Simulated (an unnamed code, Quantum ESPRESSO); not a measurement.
# BN (F-43m): zone-centre phonons, part 3 of 3

Wanted: the vibrations of BN (F-43m) at Γ, by two programs.

Quantum ESPRESSO 7.5; DFT LDA, scalar-relativistic, plane waves, GBRV ultrasoft pseudopotentials.

So far, mean static dielectric tensor (ions relaxed, fixed cell): step 6 (zone-centre analysis) 6.73.

## (10) A second program

The same cell goes through another code, with its own cutoff. It uses its own PAW datasets, so the potentials differ. Its k mesh is centred on Γ.

This step: DFT LDA, scalar-relativistic, plane waves, PAW (unnamed code).

input.yaml reads:

```yaml
crystal:
  lattice:
    - [-1.7921993307, 0.0, 1.7921993307]
    - [0.0, 1.7921993307, 1.7921993307]
    - [-1.7921993307, 1.7921993307, 0.0]
  atoms:
    - { symbol: B, position: [0.0, 0.0, 0.0] }
    - { symbol: "N", position: [0.75, 0.75, 0.75] }
kpoints:
  mp_grid: { grid: [12, 12, 12] }
hamiltonian:
  xc: lda
scf:
  occupations: { method: fixed }
output:
  eigenvalues: true
phonons:
  method: dfpt
  dielectric: true
  rigid_motions: translations
```

The run is started by

```
dft run input.yaml --threads 2 --pin off --max-ram 4096MiB --backend cpu --events-out ev --progress --plain --runs-dir out
```

Numbers of over 12 decimals in the logs are rounded to 6 here.

The log of the run:

```text
Engine: dft, aarch64-unknown-linux-gnu
Pseudopotentials: kind: paw
Pseudopotential: B, paw, valence charge 3, recommended cutoff 420 eV (normal), B.paw
Pseudopotential: N, paw, valence charge 5, recommended cutoff 420 eV (normal), N.paw
Functional definition: SPW92
  exchange = slater_x
  correlation = pw_c
Crystal: 2 atoms, lattice volume = 11.513 Å³
Basis set: ecut = 420 eV, 229 PW (Γ), exchange–correlation on 36×36×36 points (8 copies of the dense FFT grid, shifted against one another)
Bands: 8, of which v1, the nominal top of the filled ones, is band 4 counted from 1 (3 counted from 0)
Symmetry: 24 space group operations
k-points: 280 of 1728 (irreducible under 4 space group operations, time reversal used)
Non-local potential: B, projectors of the file, l = 0: 2, l = 1: 2, l = 2: 1
Non-local potential: N, projectors of the file, l = 0: 2, l = 1: 2, l = 2: 1
PAW form: soft (Blöchl's): semilocal exchange-correlation on the pseudo side does not see the compensation charge
PAW frozen core: B, regenerated for the run's functional, and the local potential with it (the file was generated under x = pbe(κ = 0.804, μ = 0.219515), c = pbe(β = 0.066725))
PAW frozen core: N, regenerated for the run's functional, and the local potential with it (the file was generated under x = pbe(κ = 0.804, μ = 0.219515), c = pbe(β = 0.066725))
PAW one-centre angular grid: B, 110 points (default); XC on 64 Gauss nodes
PAW one-centre angular grid: N, 110 points (default); XC on 64 Gauss nodes
Initial density: superposition of atomic densities (neutral atoms: chi_scale 0, normalization atom), corrected by the library's trained network
Initial wavefunctions: pseudopotential atomic-orbital guess
Functional: x = slater, c = lda
SCF iter   1: F=—  HF=-526.470142 eV  |F-HF|=—  |Δ(HF+E_count)|=         —  Δρ=7.84e-3  dr2=5.19e-3  ethr=1.77e-3  ⟨swp⟩=3.9  Hψ=12749  notcnv=0  defer=448
preconditioner: auto → none  [insulator: Δε(μ)=4.327 eV  Ē_g=20.182 eV  n_scr=0 (ndim 8)  ℏωp=31.0 eV  f_vac=0.000  ε∞_Penn≈3.4]
SCF iter   2: F=—  HF=-526.468669 eV  |F-HF|=—  |Δ(HF+E_count)|=   1.47e-3  Δρ=3.28e-3  dr2=4.52e-4  ethr=6.48e-5  ⟨swp⟩=2.1  Hψ=5143  notcnv=0  defer=539
SCF iter   3: F=—  HF=-526.468528 eV  |F-HF|=—  |Δ(HF+E_count)|=   1.41e-4  Δρ=1.39e-3  dr2=7.20e-5  ethr=5.65e-6  ⟨swp⟩=2.9  Hψ=3846  notcnv=0  defer=543
SCF iter   4: F=—  HF=-526.468507 eV  |F-HF|=—  |Δ(HF+E_count)|=   2.14e-5  Δρ=3.03e-4  dr2=3.36e-6  ethr=9.00e-7  ⟨swp⟩=1.0  Hψ=2240  notcnv=0
SCF iter   5: F=—  HF=-526.468506 eV  |F-HF|=—  |Δ(HF+E_count)|=   4.55e-7  Δρ=2.93e-5  dr2=3.55e-8  ethr=4.20e-8  ⟨swp⟩=1.1  Hψ=2306  notcnv=0
SCF iter   6: F=—  HF=-526.468506 eV  |F-HF|=—  |Δ(HF+E_count)|=   3.37e-7  Δρ=1.78e-6  dr2=8.66e-11  ethr=1.25e-12  ⟨swp⟩=5.3  Hψ=11406  notcnv=0
SCF iter   7: F=-526.468506 eV  HF=-526.468506 eV  |F-HF|=3.41e-13  |Δ(HF+E_count)|=  1.90e-11  Δρ=1.41e-7  dr2=8.60e-13  ethr=1.08e-12  ⟨swp⟩=4.0  Hψ=8773  notcnv=0
SCF 1 converged in 7 iterations: F = -526.468506 eV  dr2 = 8.60e-13
  greatest PAW one-centre occupation: 0.782 electrons in one spin orbital (limit 2), on the N atom at site 1 (counted from 0), in its partial waves of l = 0
NSCF: frozen V_eff on 2 k-points
DFPT response loops at Γ: preconditioner auto → none (the input reference at scf.mixing.eps_inf says where Resta's filter doesn't serve); β = 0.50; Broyden in place of MSR1
SCF converged after 7 iterations
Free energy (F): -526.468506 eV
Harris-Foulkes:  -526.468506 eV  (|F-HF|=3.41e-13)
Internal energy: -526.468506 eV  (E = F + TS)
E sigma→0 (E₀):  -526.468506 eV
Fermi energy:    11.340064 eV
--- Per-component energies (eV) ---
  E_band       = 27.079024
  E_kinetic    = 186.674982
  E_local      = -174.069842  (includes V_loc(G=0)·N_el)
  E_nonlocal   = 58.744164
  E_hartree    = 47.950716
  E_xc         = -92.939069
  E_vxc        = -116.036235  (∫ρ·V_xc dr)
  E_paw        = -191.511121  (= ΣΔE_a)
  E_vpaw       = -24.135573  (= ΣTr[D̂ρ^β])
  E_aug_tail   = 0.000098  (compensation charges beyond the density's cutoff)
  E_ewald      = -361.444312
  E_core_change = 0.125878  (= ΣΔE_core)
  E_smearing   = -0.000000  (= −TS)
  E_closure    = 0.000000  (closes the sum)
  Σ components = -526.468506   (vs F -526.468506, Δ=0.00e0)
--- Band table (eV; the first three rows and the last of 280) ---
  k-point 0: bands = ["-9.0293", "11.3401", "11.3401", "11.3401", "20.1544", "20.1544", "20.1544", "22.1632"]
  k-point 1: bands = ["-8.8562", "10.4182", "11.1507", "11.1507", "20.4151", "20.4357", "20.4357", "22.6823"]
  k-point 2: bands = ["-8.3426", "8.2920", "10.6967", "10.6967", "20.8344", "21.0867", "21.0867", "23.9153"]
  k-point 279: bands = ["-3.2135", "2.2877", "6.2848", "6.2848", "15.7276", "20.6512", "29.4182", "29.4182"]
--- Phonons (Γ-DFPT): 2 representative perturbations + reference, on 280 of 1728 k-points (Σ response iterations 6) ---
  k mesh reduced under 4 symmetry operations, with k and −k counted as one. Each operation leaves every solved perturbation unchanged. A smaller set is not considered because the run solves the response to a homogeneous field
  ASR residual: 6.116e-5 → 0.000e0 eV/Å²; symmetrization residual: 4.196e-7 eV/Å²
  ASR residual per site (eV/Å²): 6.12e-5 1.99e-5
  Γ frequencies (cm⁻¹): 0.00 0.00 0.00 1063.72 1063.72 1063.72
  ε∞ (high-frequency dielectric tensor):
        4.568531    -0.000000    -0.000000
        0.000000     4.568531     0.000000
       -0.000000     0.000000     4.568531
  ε⁰ (static dielectric tensor: ions relaxed, cell fixed):
        6.755840    -0.000000    -0.000000
        0.000000     6.755840     0.000000
        0.000000     0.000000     6.755840
  ε⁰ − ε∞ (ionic part):
        2.187309    -0.000000     0.000000
       -0.000000     2.187309     0.000000
        0.000000     0.000000     2.187309
  softest optical mode at Γ: 1063.72 cm⁻¹; the repairs (sum rule, projections) moved no ω² at Γ by more than (1.27 cm⁻¹)²
  Born effective charges Z* (e; rows j = field, columns β = displacement):
    site 0:
         1.87965    0.00000    0.00000
        -0.00000    1.87965   -0.00000
         0.00000    0.00000    1.87965
    site 1:
        -1.87965   -0.00000   -0.00000
         0.00000   -1.87965    0.00000
        -0.00000   -0.00000   -1.87965
  Z* charge neutrality: 1.615e-6 e pre-enforcement
  k-mesh period / interband length: 30.4 Å / 1.29 Å = 23.54 at k = (0.0000, -0.5000, -0.5000), direct gap 9.443 eV — 14 or more, which is no proof of convergence
  optical modes at Γ without the LO–TO term, one row a degenerate level:
      ω (cm⁻¹)  modes    IR ((D/Å)²/amu)
       1063.72      3            40.0789
  optical modes at Γ + LO–TO along q̂ = [1.0000, 0.0000, 0.0000]:
      ω (cm⁻¹)  modes    IR ((D/Å)²/amu)
       1063.72      2            26.7193
       1293.54      1            13.3596
  optical modes at Γ + LO–TO along q̂ = [0.0000, 1.0000, 0.0000]:
      ω (cm⁻¹)  modes    IR ((D/Å)²/amu)
       1063.72      2            26.7193
       1293.54      1            13.3596
  optical modes at Γ + LO–TO along q̂ = [0.0000, 0.0000, 1.0000]:
      ω (cm⁻¹)  modes    IR ((D/Å)²/amu)
       1063.72      2            26.7193
       1293.54      1            13.3596
```

The job ended after 10 s (2 threads of Arm Neoverse N1, shared host; peak memory 0.42 GiB; 19 s of CPU time).

Numbers from this step:

```yaml
gap_on_the_k_mesh: 4.388 eV
sum_rule_residual_before_enforcement: 6.12e-5 eV/Å²
miss_of_the_charge_sum_rule: 1.62e-6 e
highest_optical_zone_centre_mode_no_lo_to_term: 1064 cm⁻¹
lowest_optical_zone_centre_mode: 1064 cm⁻¹
mean_high_frequency_dielectric_constant: 4.569
largest_born_charge_in_size_third_of_the_trace: 1.880 e
mean_static_dielectric_constant: 6.756
highest_mode_moved_by_the_lo_to_term: 1294 cm⁻¹
```

Transverse modes. Infrared lines, with heights relative to the strongest:

```csv
position (cm⁻¹),label,"IR intensity ((D/Å)²/amu), degenerate modes summed, relative"
1064,T2,100
```

## (11) Side by side: QE GBRV and the unnamed code, PAW

Worked out from the results:

```
root-mean-square difference : 4.5 cm⁻¹
largest difference          : 4.5 cm⁻¹
```

Optical modes, paired by symmetry label. Frequencies side by side, by row:

```csv
q (reciprocal lattice),mode,QE GBRV (cm⁻¹),"unnamed code, PAW (cm⁻¹)"
0 0 0,4,1068,1064
0 0 0,5,1068,1064
0 0 0,6,1068,1064
```

The two runs side by side. Further quantities:

```csv
quantity,QE GBRV,"unnamed code, PAW"
mean ε∞,4.564,4.569
"largest Born charge in size (e; the first before, the second after the charge sum rule)",1.88,1.88
summed IR intensity ((D/Å)²/amu),40.04,40.08
```

At the zone centre the largest difference (acoustic modes at Γ apart) is 0.4 % of the highest mode.

## (12) Outcome

| Quantity | Value |
| --- | --- |
| volume per atom | 5.76 Å³ |
| gap on the k-mesh | 4.38 eV |
| highest optical zone-centre mode (no LO-TO term) | 1068 cm⁻¹ |
| highest mode moved by the LO-TO term | 1297 cm⁻¹ |
| mean high-frequency dielectric constant | 4.56 |
| largest Born charge in size (third of the trace) | 1.88 e |
| mean static dielectric constant | 6.73 |
| imaginary optical modes at the zone centre (no q mesh in this session) | none |
| largest difference from the unnamed code, PAW | 4.5 cm⁻¹ |

In words: At the LDA level the optical modes of BN (F-43m) at the zone centre (no LO-TO term) lie at 1068 cm⁻¹. Along the directions run, the highest mode that the macroscopic field moves lies at 1297 cm⁻¹. Lattice motion raises the mean dielectric constant from 4.564 to 6.731. The Lyddane-Sachs-Teller relation holds: (ωLO/ωTO)² is 1.47 and ε₀/ε∞ is 1.47. QE GBRV and the unnamed code, PAW differ by 4.5 cm⁻¹ in the root mean square and by 4.5 cm⁻¹ at most, 0.4 % of the highest mode compared (acoustic modes at Γ left out); the two use different potentials, and the cell was not relaxed for the second set. These are harmonic frequencies at zero temperature: anharmonic shifts and linewidths and thermal expansion are left out. The LDA runs differ in the fit of the correlation energy, Perdew-Zunger in some and Perdew-Wang in others. The structure comes from a database and need not be the phase that is stable at ambient conditions.

[Host names and launcher messages were left out of these logs when they were recorded.]

[Logs are printed without paths, hosts, clocks, repeated set-up lines and the standing remarks that a program may print on its own settings, such as how far it seeks lower states.]

[Hosts, paths, dates, database ids (printed as entryN), source tags and the programs' standing remarks are cut or masked in the printed files.]
